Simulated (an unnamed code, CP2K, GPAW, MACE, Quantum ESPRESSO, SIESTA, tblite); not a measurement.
# CsCl-type VRu, displaced supercell (54 atoms): other programs against plane waves

One geometry of CsCl-type VRu, displaced supercell (54 atoms) is solved by several programs and methods. How far do their forces lie from a plane-wave PBE run?

Results are calculated, not measured.

### Step 1. The cell

The cell holds 54 atoms (27 V and 27 Ru), with edges of 8.97, 8.97 and 8.97 Å. Recipe: CsCl-type VRu (a = 2.99 Å), 3 x 3 x 3 conventional cells; every coordinate displaced by a Gaussian of 0.02 Å. Then every atom was moved at random, 0.05 Å r.m.s. a Cartesian component. The density is 9.44 g/cm³.

### Step 2. The reference input

Quantum ESPRESSO 7.5: Kohn-Sham DFT, PBE, SSSP efficiency 1.3.0 pseudopotentials, plane waves. Its input, pw.in:

```
&control
  calculation = 'scf'
  pseudo_dir = './pseudo'
  outdir = './tmp'
  disk_io = 'none'
  tprnfor = .true.
  tstress = .true.
/
&system
  ibrav = 0
  nat = 54
  ntyp = 2
  ecutwfc = 45
  ecutrho = 360
  nosym = .true.
  occupations = 'smearing'
  smearing = 'fd'
  degauss = 0.003675
/
&electrons
  conv_thr = 2.7e-07
  electron_maxstep = 100
  mixing_beta = 0.2
  mixing_mode = 'local-TF'
  diagonalization = 'david'
/
ATOMIC_SPECIES
V 50.941 V.upf
Ru 101.070 Ru.upf
CELL_PARAMETERS angstrom
8.97000 0.00000 0.00000
0.00000 8.97000 0.00000
0.00000 0.00000 8.97000
ATOMIC_POSITIONS crystal
V 0.99768 0.00534 0.00619
Ru 0.17504 0.15985 0.17595
V 0.00681 0.99484 0.32963
Ru 0.15971 0.16767 0.51197
[... 48 atom lines left out ...]
V 0.65282 0.66989 0.67138
Ru 0.82612 0.82613 0.84035
K_POINTS gamma
```

```console
$ OMP_NUM_THREADS=1 mpirun -np 4 pw.x -in pw.in > output.txt
```

It took 1.8 min on 4 MPI ranks of Arm Neoverse V2, shared host; peak memory 1.9 GiB.

It converged with an r.m.s. force component of 0.55 eV/Å and a pressure of 5.1 GPa.

### Step 3. What was run beside it

- CP2K 2026.2: Gaussian basis with GTH pseudopotentials and a plane-wave density; labels give functional, basis (MOLOPT sets; SR short-range, UZH the newer set with its own potentials), grid cutoff/relative cutoff and solver (OT: orbital transformation; TRS4, TC2, SIGN: linear-scaling purification with its sparsity filter), or its built-in tight binding.
- MACE: machine-learned potential, published weights.
- SIESTA 5.4.2: numerical atomic orbitals, whose automatically made sets are far from complete, with PseudoDojo norm-conserving potentials that we converted to its format (checked against plane waves on the same files for H, C, O, Si, Ge and Ca alone); labels give functional, basis size, energy shift and mesh cutoff.
- tblite 0.8.0: extended tight binding, driven from Python.

All use the same cell and atoms, and the electronic-structure runs the same k-mesh.

### Step 4. Side by side

Differences are against the reference: forces as r.m.s. over components, share as that over the reference's r.m.s. force, slope as the fitted ratio of a run's forces to the reference's.

| run | Δ force, r.m.s. (meV/Å) | share (%) | slope | Δ pressure (GPa) | cores | CPU time | memory (GiB) |
| --- | --- | --- | --- | --- | --- | --- | --- |
| reference | - | - | - | - | 4 | 7.1 min | 1.9 |
| CP2K PBE, DZVP-MOLOPT-SR, 400/50 Ry, diagonalisation (coarse) | 18.0 | 3.28 | 1.001 | -0.0424 | 4 | - | - |
| CP2K PBE, DZVP-MOLOPT-SR, 800/50 Ry, diagonalisation | 11.0 | 2.00 | 1.001 | -0.038 | 4 | - | - |
| CP2K PBE, SZV-MOLOPT-SR, 800/50 Ry, diagonalisation (coarse) | 139 | 25.4 | 0.922 | 10.1 | 2 | - | - |
| CP2K TPSS, PBE potentials, DZVP-MOLOPT-SR, 800/50 Ry, diagonalisation | 26.8 | 4.88 | 1.029 | -4.72 | 4 | - | - |
| MACE MP-0b2 small potential | 318 | 58.0 | 0.456 | 2.38 | 1 | - | - |
| MACE MP-0b3 medium potential | 245 | 44.6 | 0.664 | 2.76 | 1 | - | - |
| MACE MPA-0 medium potential | 215 | 39.1 | 0.800 | 0.209 | 1 | - | - |
| SIESTA PBE, DZP, shift 0.01 Ry, mesh 500 Ry | 51.0 | 9.28 | 1.071 | -1.98 | 2 | - | - |
| SIESTA PBE, SZP, shift 0.01 Ry, mesh 500 Ry (coarse) | 64.6 | 11.8 | 1.016 | 5.80 | 2 | - | - |
| tblite GFN1-xTB | 299 | 54.4 | 0.515 | -14.2 | 1 | - | - |

Rows marked coarse were listed beforehand as settings not expected to be converged; some can still land near the reference.

Runs without a result: GPAW PBE, LCAO dzp, h 0.2 Å (cut off at its time limit); CP2K GFN1-xTB, diagonalisation (not converged); GPAW LDA, LCAO dzp, h 0.2 Å (cut off at its time limit); GPAW PBE, LCAO szp(dzp), h 0.2 Å (cut off at its time limit); GPAW PBE, LCAO dzp, h 0.22 Å (cut off at its time limit).

CPU time is summed over cores on shared hosts, so it is rough.

### Step 5. Findings

Forces lie from 2.0 % (CP2K PBE, DZVP-MOLOPT-SR, 800/50 Ry, diagonalisation) to 58 % (MACE MP-0b2 small potential) of the reference's r.m.s. force of 0.55 eV/Å away from it. The PBE runs in local orbitals, coarse settings apart, differ by 2.0 % (CP2K PBE, DZVP-MOLOPT-SR, 800/50 Ry, diagonalisation) to 9.3 % (SIESTA PBE, DZP, shift 0.01 Ry, mesh 500 Ry); basis, grid and potentials can all enter. Tight binding differs by 54 % (tblite GFN1-xTB); it is another model, with fitted parameters of its own, and the xTB methods hold dispersion. Machine-learned potentials differ by 39 % (MACE MPA-0 medium potential) to 58 % (MACE MP-0b2 small potential); they were trained on other programs' data. Among those trained on PBE data the slope goes as low as 0.46, which softening far from their training structures can give, though the reference's k-sampling is untested too.

Rows with another functional or a dispersion term differ by 4.9 % (CP2K TPSS, PBE potentials, DZVP-MOLOPT-SR, 800/50 Ry, diagonalisation), which mixes the change of model with differences of basis and potentials, some of them made for another functional. Runs with settings chosen to be coarse differ by 3.3 % (CP2K PBE, DZVP-MOLOPT-SR, 400/50 Ry, diagonalisation) to 25 % (CP2K PBE, SZV-MOLOPT-SR, 800/50 Ry, diagonalisation), their programs' other errors included. From CP2K PBE, DZVP-MOLOPT-SR, 400/50 Ry, diagonalisation to the finer CP2K PBE, DZVP-MOLOPT-SR, 800/50 Ry, diagonalisation the share falls from 3.3 to 2.0 %. Pressures at PBE, coarse settings apart, lie -1.98 to -0.04 GPa from the reference's.

Caveats: Periodic xTB results under one method name differ between programs and library versions. The reference's pressure holds the uncorrected Pulay stress of its 45 Ry basis, so small pressure differences may be the reference's own error. The electron count is odd in these runs, and they have no spin polarisation, so the unpaired electron is spread evenly over both spins. Machine-learned potentials mimic data converged in k, so the reference's own k-point error enters their differences. The electron count is odd and the run has no spin polarisation, so levels at the top are partly filled by construction. The electronic-structure runs sample only Γ, in a cell whose shortest periodic width is 9 Å, which is coarse for a cell with partly filled levels. The reference's pressure of 5.1 GPa reflects the volume that the recipe set, positions that aren't this level's minimum and the coarse k-sampling. CP2K warns in some runs that its smearing reaches the highest orbitals computed, so too few empty orbitals were added. Spin–orbit coupling is left out. Where levels are smeared, the DFT runs use Fermi–Dirac occupations at 580 K (0.05 eV), and energies are free energies. The atoms were displaced at random, and shares hang on the size of the forces that this gives. The reference's cutoffs and mesh weren't converged further here.

[Logs are printed without paths, hosts, clocks, repeated set-up lines and the standing remarks that a program may print on its own settings, such as how far it seeks lower states.]

[Hosts, paths, dates, database ids (printed as entryN), source tags and the programs' standing remarks are cut or masked in the printed files.]

[Cells were taken only where this reference lay near another plane-wave run.]
